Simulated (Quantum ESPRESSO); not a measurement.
# TiAg: magnetocrystalline anisotropy

Aim: the energy of TiAg with its moments along several crystal axes.

Calculated with Quantum ESPRESSO 7.5; PBE; plane waves with PseudoDojo 0.4.1 SR PBE standard potentials, then spin–orbit coupling on the fully relativistic files of the same set.

## (1) Starting point

The structure is tetragonal, space group P4/mmm (No. 123). Conventional cell: a = 2.902 Å, b = 2.902 Å, c = 4.077 Å, α = 90.00°, β = 90.00°, γ = 90.00°. Nearest to Ti lie 8 Ag at 2.89 Å and 4 Ti at 2.90 Å. Nearest to Ag lie 8 Ti at 2.89 Å and 4 Ag at 2.90 Å. Farther neighbours are not listed.

The cell comes from the Crystallography Open Database.

The settings of this session are cheaper than careful work needs (see the inputs), so it shows what such settings give, not the properties of the crystal.

## (2) Collinear run on scalar-relativistic files

Input file pw.in:

```
&CONTROL
  calculation = 'scf'
  prefix = 'pwscf'
  outdir = './tmp'
  pseudo_dir = './pseudo'
  disk_io = 'low'
/
&SYSTEM
  ibrav = 0
  celldm(1) = 8
  nat = 2
  ntyp = 2
  ecutwfc = 63
  nbnd = 23
  occupations = 'smearing'
  smearing = 'fd'
  degauss = 0.00734986
  nspin = 2
  starting_magnetization(1) = 0.0833
  starting_magnetization(2) = 0
/
&ELECTRONS
  conv_thr = 4d-11
  electron_maxstep = 150
  mixing_beta = 0.3
/
ATOMIC_SPECIES
Ti     47.8670 Ti.upf
Ag    107.8682 Ag.upf
CELL_PARAMETERS alat
   0.6854981517080    0.0000000000000    0.0000000000000
   0.0000000000000    0.6854981517080    0.0000000000000
   0.0000000000000    0.0000000000000    0.9630516762624
ATOMIC_POSITIONS crystal
Ti      0.5000000000    0.5000000000    0.5000000000
Ag      0.0000000000    0.0000000000    0.0000000000
K_POINTS automatic
10 10 10 0 0 0
```

On the command line:

```console
$ OMP_NUM_THREADS=1 mpirun -n 4 pw.x -nk 4 -in pw.in > pw.out
```

The program printed:

```text
Program PWSCF v.7.5 starts

     Message from routine setup:
     using ibrav=0 with symmetry is DISCOURAGED, use correct ibrav instead

     K-points division:     npool     =       4
     Subspace diagonalization in iterative solution of the eigenvalue problem:

     G-vector sticks info
     --------------------
     sticks:   dense  smooth     PW     G-vecs:    dense   smooth      PW
     Sum         593     593    185                15647    15647    2717

     Using Slab Decomposition

     bravais-lattice index     =            0
     lattice parameter (alat)  =       8.0000  a.u.
     unit-cell volume          =     231.7033 (a.u.)^3
     number of atoms/cell      =            2
     number of atomic types    =            2
     number of electrons       =        31.00
     number of Kohn-Sham states=           23
     kinetic-energy cutoff     =      63.0000  Ry
     charge density cutoff     =     252.0000  Ry
     scf convergence threshold =      4.0E-11
     mixing beta               =       0.3000
     number of iterations used =            8  plain     mixing
     Exchange-correlation= PBE
                           (   1   4   3   4   0   0   0)

     celldm(1)=   8.000000  celldm(2)=   0.000000  celldm(3)=   0.000000
     celldm(4)=   0.000000  celldm(5)=   0.000000  celldm(6)=   0.000000

     crystal axes: (cart. coord. in units of alat)
               a(1) = (   0.685498   0.000000   0.000000 )
               a(2) = (   0.000000   0.685498   0.000000 )
               a(3) = (   0.000000   0.000000   0.963052 )

     reciprocal axes: (cart. coord. in units 2 pi/alat)
               b(1) = (  1.458793  0.000000  0.000000 )
               b(2) = (  0.000000  1.458793  0.000000 )
               b(3) = (  0.000000  0.000000  1.038366 )

     PseudoPot. # 1 for Ti read from file:
     Ti.upf
     Pseudo is Norm-conserving + core correction, Zval = 12.0
     Generated using ONCVPSP code by D. R. Hamann
     Using radial grid of 1586 points,  6 beta functions with:
                l(1) =   0
                l(2) =   0
                l(3) =   1
                l(4) =   1
                l(5) =   2
                l(6) =   2

     PseudoPot. # 2 for Ag read from file:
     Ag.upf
     Pseudo is Norm-conserving + core correction, Zval = 19.0
     Generated using ONCVPSP code by D. R. Hamann
     Using radial grid of 1538 points,  6 beta functions with:
                l(1) =   0
                l(2) =   0
                l(3) =   1
                l(4) =   1
                l(5) =   2
                l(6) =   2

     atomic species   valence    mass     pseudopotential
     Ti               12.00    47.86700     Ti( 1.00)
     Ag               19.00   107.86820     Ag( 1.00)

     Starting magnetic structure
     atomic species   magnetization
     Ti              0.083
     Ag              0.000

     16 Sym. Ops., with inversion, found

   Cartesian axes

     site n.     atom                  positions (alat units)
         1        Ti     tau(   1) = (   0.3427491   0.3427491   0.4815258  )
         2        Ag     tau(   2) = (   0.0000000   0.0000000   0.0000000  )

     number of k points=   126  Fermi-Dirac smearing, width (Ry)=  0.0073

     Number of k-points >= 100: set verbosity='high' to print them.

     Dense  grid:    15647 G-vectors     FFT dimensions: (  27,  27,  40)

     Generating pointlists ...
     new r_m :   0.2818 (alat units)  2.2547 (a.u.) for type    1
     new r_m :   0.2818 (alat units)  2.2547 (a.u.) for type    2

     Initial potential from superposition of free atoms

     starting charge      30.9980, renormalised to      31.0000
     Starting wfcs are   20 randomized atomic wfcs +    3 random wfcs

     Self-consistent Calculation

     iteration #  1     ecut=    63.00 Ry     beta= 0.30
     Davidson diagonalization with overlap
     ethr =  1.00E-02,  avg # of iterations =  3.2

     total energy              =    -428.49611244 Ry
     estimated scf accuracy    <       0.71850672 Ry

     total magnetization       =     0.62 Bohr mag/cell
     absolute magnetization    =     0.64 Bohr mag/cell

     iteration #  2     ecut=    63.00 Ry     beta= 0.30
     Davidson diagonalization with overlap
     ethr =  2.32E-03,  avg # of iterations =  2.0

     total energy              =    -428.67981400 Ry
     estimated scf accuracy    <       0.36107560 Ry

     total magnetization       =     0.53 Bohr mag/cell
     absolute magnetization    =     0.53 Bohr mag/cell

     iteration #  3     ecut=    63.00 Ry     beta= 0.30
     Davidson diagonalization with overlap
     ethr =  1.16E-03,  avg # of iterations =  1.2

     total energy              =    -428.71689732 Ry
     estimated scf accuracy    <       0.01217849 Ry

     total magnetization       =     0.71 Bohr mag/cell
     absolute magnetization    =     0.71 Bohr mag/cell

     [... further iterations left out ...]

     iteration # 15     ecut=    63.00 Ry     beta= 0.30
     Davidson diagonalization with overlap
     ethr =  2.62E-11,  avg # of iterations =  2.2

     total energy              =    -428.72064876 Ry
     estimated scf accuracy    <          1.7E-09 Ry

     total magnetization       =     0.94 Bohr mag/cell
     absolute magnetization    =     0.94 Bohr mag/cell

     iteration # 16     ecut=    63.00 Ry     beta= 0.30
     Davidson diagonalization with overlap
     ethr =  5.59E-12,  avg # of iterations =  2.7

     total energy              =    -428.72064877 Ry
     estimated scf accuracy    <          3.3E-10 Ry

     total magnetization       =     0.94 Bohr mag/cell
     absolute magnetization    =     0.94 Bohr mag/cell

     iteration # 17     ecut=    63.00 Ry     beta= 0.30
     Davidson diagonalization with overlap
     ethr =  1.07E-12,  avg # of iterations =  2.0

     total energy              =    -428.72064877 Ry
     estimated scf accuracy    <          7.7E-11 Ry

     total magnetization       =     0.94 Bohr mag/cell
     absolute magnetization    =     0.94 Bohr mag/cell

     iteration # 18     ecut=    63.00 Ry     beta= 0.30
     Davidson diagonalization with overlap
     ethr =  2.47E-13,  avg # of iterations =  2.1

     Magnetic moment per site  (integrated on atomic sphere of radius R)
     atom   1 (R=0.282)  charge= 10.4287  magn=  0.7166
     atom   2 (R=0.282)  charge= 17.8039  magn=  0.0444

     End of self-consistent calculation

     Number of k-points >= 100: set verbosity='high' to print the bands.

     the Fermi energy is    15.6933 ev

!    total energy              =    -428.72064877 Ry
     estimated scf accuracy    <          3.3E-11 Ry
     smearing contrib. (-TS)   =      -0.00530625 Ry
     internal energy E=F+TS    =    -428.71534252 Ry

     The total energy is F=E-TS. E is the sum of the following terms:
     one-electron contribution =    -174.34576707 Ry
     hartree contribution      =     101.23567402 Ry
     xc contribution           =     -63.74218092 Ry
     ewald contribution        =    -291.86306855 Ry

     total magnetization       =     0.94 Bohr mag/cell
     absolute magnetization    =     0.94 Bohr mag/cell

     convergence has been achieved in  18 iterations

=------------------------------------------------------------------------------=
   JOB DONE.
=------------------------------------------------------------------------------=
```

The job ended after 64 s (4 MPI ranks of Arm Neoverse V1, shared host; peak memory 0.4 GiB).

Spin moment in the atom's sphere by atom:

```csv
atom,spin moment in the atom's sphere (μB)
Ti1,0.717
Ag2,0.044
```

This step gave:

- smearing term TS: 0.07220 eV
- magnetization: 0.938 μB
- absolute magnetization: 0.939 μB
- final state: ferromagnetic

## (3) One pass along [001] on 13×13×13

Each pass runs in a folder of its own that holds a copy of a collinear save from that input. The collinear spin density is turned to the axis, and its potential is diagonalised once with spin–orbit coupling on fully relativistic PseudoDojo files; the sums over occupied states, with the smearing term, are then compared.

Input file pass.in:

```
&CONTROL
  calculation = 'nscf'
  prefix = 'pwscf'
  outdir = './tmp'
  pseudo_dir = './pseudo_fr'
  disk_io = 'nowf'
/
&SYSTEM
  ibrav = 0
  celldm(1) = 8
  nat = 2
  ntyp = 2
  ecutwfc = 63
  nbnd = 46
  occupations = 'smearing'
  smearing = 'fd'
  degauss = 0.00734986
  noncolin = .true.
  lspinorb = .true.
  lforcet = .true.
  starting_magnetization(1) = 0.0833
  angle1(1) = 0
  angle2(1) = 0
  starting_magnetization(2) = 0
  angle1(2) = 0
  angle2(2) = 0
/
&ELECTRONS
  conv_thr = 4d-11
  electron_maxstep = 150
  mixing_beta = 0.3
  startingpot = 'file'
  startingwfc = 'random'
  diago_thr_init = 1d-09
  diago_full_acc = .true.
/
ATOMIC_SPECIES
Ti     47.8670 Ti.upf
Ag    107.8682 Ag.upf
CELL_PARAMETERS alat
   0.6854981517080    0.0000000000000    0.0000000000000
   0.0000000000000    0.6854981517080    0.0000000000000
   0.0000000000000    0.0000000000000    0.9630516762624
ATOMIC_POSITIONS crystal
Ti      0.5000000000    0.5000000000    0.5000000000
Ag      0.0000000000    0.0000000000    0.0000000000
K_POINTS automatic
13 13 13 0 0 0
```

On the command line:

```console
$ OMP_NUM_THREADS=1 mpirun -n 4 pw.x -nk 4 -in pass.in > pass.out
```

The program printed:

```text
[banner, memory and clock lines left out]
Program PWSCF v.7.5 starts

     Fixed quantization axis for GGA:     0.000000    0.000000    1.000000
     Message from routine setup:
     using ibrav=0 with symmetry is DISCOURAGED, use correct ibrav instead

     bravais-lattice index     =            0
     lattice parameter (alat)  =       8.0000  a.u.
     unit-cell volume          =     231.7033 (a.u.)^3
     number of atoms/cell      =            2
     number of atomic types    =            2
     number of electrons       =        31.00
     number of Kohn-Sham states=           46
     kinetic-energy cutoff     =      63.0000  Ry
     charge density cutoff     =     252.0000  Ry
     Exchange-correlation= PBE
                           (   1   4   3   4   0   0   0)
     Noncollinear calculation with spin-orbit

     [... lines left out ...]
     PseudoPot. # 1 for Ti read from file:
     Ti.upf
     Pseudo is Norm-conserving + core correction, Zval = 12.0

     PseudoPot. # 2 for Ag read from file:
     Ag.upf
     Pseudo is Norm-conserving + core correction, Zval = 19.0

     atomic species   valence    mass     pseudopotential
     Ti               12.00    47.86700     Ti( 1.00)
     Ag               19.00   107.86820     Ag( 1.00)

     16 Sym. Ops., with inversion, found

   Cartesian axes

     site n.     atom                  positions (alat units)
         1        Ti     tau(   1) = (   0.3427491   0.3427491   0.4815258  )
         2        Ag     tau(   2) = (   0.0000000   0.0000000   0.0000000  )

     number of k points=   196  Fermi-Dirac smearing, width (Ry)=  0.0073

     Number of k-points >= 100: set verbosity='high' to print them.

     Dense  grid:    15647 G-vectors     FFT dimensions: (  27,  27,  40)

     Generating pointlists ...
     new r_m :   0.2818 (alat units)  2.2547 (a.u.) for type    1
     new r_m :   0.2818 (alat units)  2.2547 (a.u.) for type    2
     Message from routine read_rhog:
     some spin components not found

 -----------
Spin angles Theta, Phi (degree) =   0.0000  0.0000
 -----------

     The potential is recalculated from file :
     [... lines left out ...]
     Starting wfcs are random

     Band Structure Calculation
     Davidson diagonalization with overlap

     ethr =  1.00E-09,  avg # of iterations = 31.9

     End of band structure calculation

     Number of k-points >= 100: set verbosity='high' to print the bands.

     the Fermi energy is    15.6876 ev
     (compare with:    15.6933 eV, computed in scf)
```

Elapsed: 1.9 min, on 4 MPI ranks; peak memory 0.26 GiB; 7.6 min of CPU time.

## (4) One pass along [100] on 13×13×13

Edit pass.in of step 3 so:

```diff
@@ -21,6 +21,6 @@
   starting_magnetization(1) = 0.0833
-  angle1(1) = 0
+  angle1(1) = 90
   angle2(1) = 0
   starting_magnetization(2) = 0
-  angle1(2) = 0
+  angle1(2) = 90
   angle2(2) = 0
```

The program printed:

```text
     [... lines left out ...]
Program PWSCF v.7.5 starts
     [... lines left out ...]
     number of atoms/cell      =            2
     [... lines left out ...]
     number of electrons       =        31.00
     number of Kohn-Sham states=           46
     kinetic-energy cutoff     =      63.0000  Ry
     charge density cutoff     =     252.0000  Ry
     [... lines left out ...]
     Noncollinear calculation with spin-orbit
     [... lines left out ...]
      8 Sym. Ops., with inversion, found
     [... lines left out ...]
     number of k points=   343  Fermi-Dirac smearing, width (Ry)=  0.0073
     [... lines left out ...]
Spin angles Theta, Phi (degree) =  90.0000  0.0000
     [... lines left out ...]
     the Fermi energy is    15.6876 ev
     (compare with:    15.6933 eV, computed in scf)
```

Elapsed: 3.3 min, on 4 MPI ranks; peak memory 0.26 GiB.

## (5) The smearing term

The sum of energies times occupations is what pw.x prints as eband (for fewer than 100 k points). With Fermi–Dirac smearing the quantity to compare holds −TS as well, computed here from the energies and weights in the run's XML file (meV a cell, from the first axis, mesh 13×13×13):

| axis | plain sum | −TS | free energy |
| --- | --- | --- | --- |
| [001] | 0.0000 | 0.0000 | 0.0000 |
| [100] | 0.0390 | -0.0213 | 0.0177 |

## (6) Side by side

A pass yields neither state nor moment: for the force theorem these columns are the collinear run's. Anisotropy, by row:

```csv
way,mesh,axis,state,energy less the first axis' (meV a primitive cell),largest spin moment (μB),CPU time (s)
force theorem,13x13x13,[001],ferromagnetic,0,0.7166,455.2
force theorem,13x13x13,[100],ferromagnetic,0.01772,0.7166,782.7
```

## (7) Outcome

| Property | Result |
| --- | --- |
| state | ferromagnetic |
| largest spin moment | 0.717 μB |
| easy axis of those tried, on this mesh | not resolved |
| energy along [100] less [001] (force theorem) | 0.0177 meV a primitive cell, 0.083 MJ/m³ |

**Reading.** On 13×13×13, leaving out the smearing term would shift a difference by 0.021 meV, against 0.018 meV for the largest. Differences this small usually change with the mesh, so the easy axis is taken as not resolved. One mesh cannot show that the size is converged, and with itinerant moments even the sign can change with the mesh. Shape anisotropy is not included. The moments were started parallel in the primitive cell; if the crystal orders otherwise, its anisotropy is another. Energies are free energies at an electronic temperature of 1160 K, which lowers moments and differences where the moments are itinerant. The cutoff lies under the 84 Ry that these files are usually run at.

[Logs and program files are shortened in this print: banners, set-up blocks, solver, clock and traceback lines can be left out without a mark of their own.]

[Logs are printed without paths, hosts, clocks, repeated set-up lines and the standing remarks that a program may print on its own settings, such as how far it seeks lower states.]

[Hosts, paths, dates, database ids (printed as entryN), source tags and the programs' standing remarks are cut or masked in the printed files.]

[Where a cell is said to come from a database of computed structures, the database is the Materials Project.]
